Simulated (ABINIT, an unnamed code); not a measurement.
Below: the vibrational modes at Γ of RbCl, space group Fm-3m.

Computed with the unnamed code: DFT LDA, scalar-relativistic, plane waves, PseudoDojo norm-conserving pseudopotentials. Settings: cutoff 653.073 eV, 6×6×6 k-mesh, fixed occupations. The program's warnings: cutoff below recommended.

The database entry behind the starting cell differs from later determinations by our own check (about 0.5 % short), so it need not match the best structure at ambient conditions.

No LO-TO term; unit eigenvectors of the mass-weighted matrix. The modes at Γ (shares of kinetic energy by element, %):

| mode | frequency (cm⁻¹) | symmetry | Rb % | Cl % |
| --- | --- | --- | --- | --- |
| 1 | 0.0 | T1u | 71 | 29 |
| 2 | 0.0 | T1u | 71 | 29 |
| 3 | 0.0 | T1u | 71 | 29 |
| 4 | 131.9 | T1u | 29 | 71 |
| 5 | 131.9 | T1u | 29 | 71 |
| 6 | 131.9 | T1u | 29 | 71 |

Displacements in mode 5 (131.9 cm⁻¹), the largest set to 1:
```
Rb1  0.00  0.21 -0.41
Cl2  0.00 -0.51  1.00
```

Question: What are the main numbers here, and why do they look so?

The highest mode in this list at Γ, 131.9 cm⁻¹, is mostly motion of Cl (71 % of the kinetic energy). 2 atoms give 6 modes, of which three are translations at zero and 3 are optical. In the optical mode the centre of mass rests, so Cl takes the share M(Rb)/(M(Cl) + M(Rb)) = 71 % of the kinetic energy.

The run (unnamed code, DFPT phonons and Raman tensors, LDA, RbCl, 2 atoms, k-mesh 6×6×6, cutoff 653.1 eV) took 2.5 min on 2 threads of Arm Neoverse N1, shared host.

[Host names and launcher messages were left out of these logs when they were recorded.]

[Logs are printed without paths, hosts, clocks, repeated set-up lines and the standing remarks that a program may print on its own settings, such as how far it seeks lower states.]

[Hosts, paths, dates, database ids (printed as entryN), source tags and the programs' standing remarks are cut or masked in the printed files.]
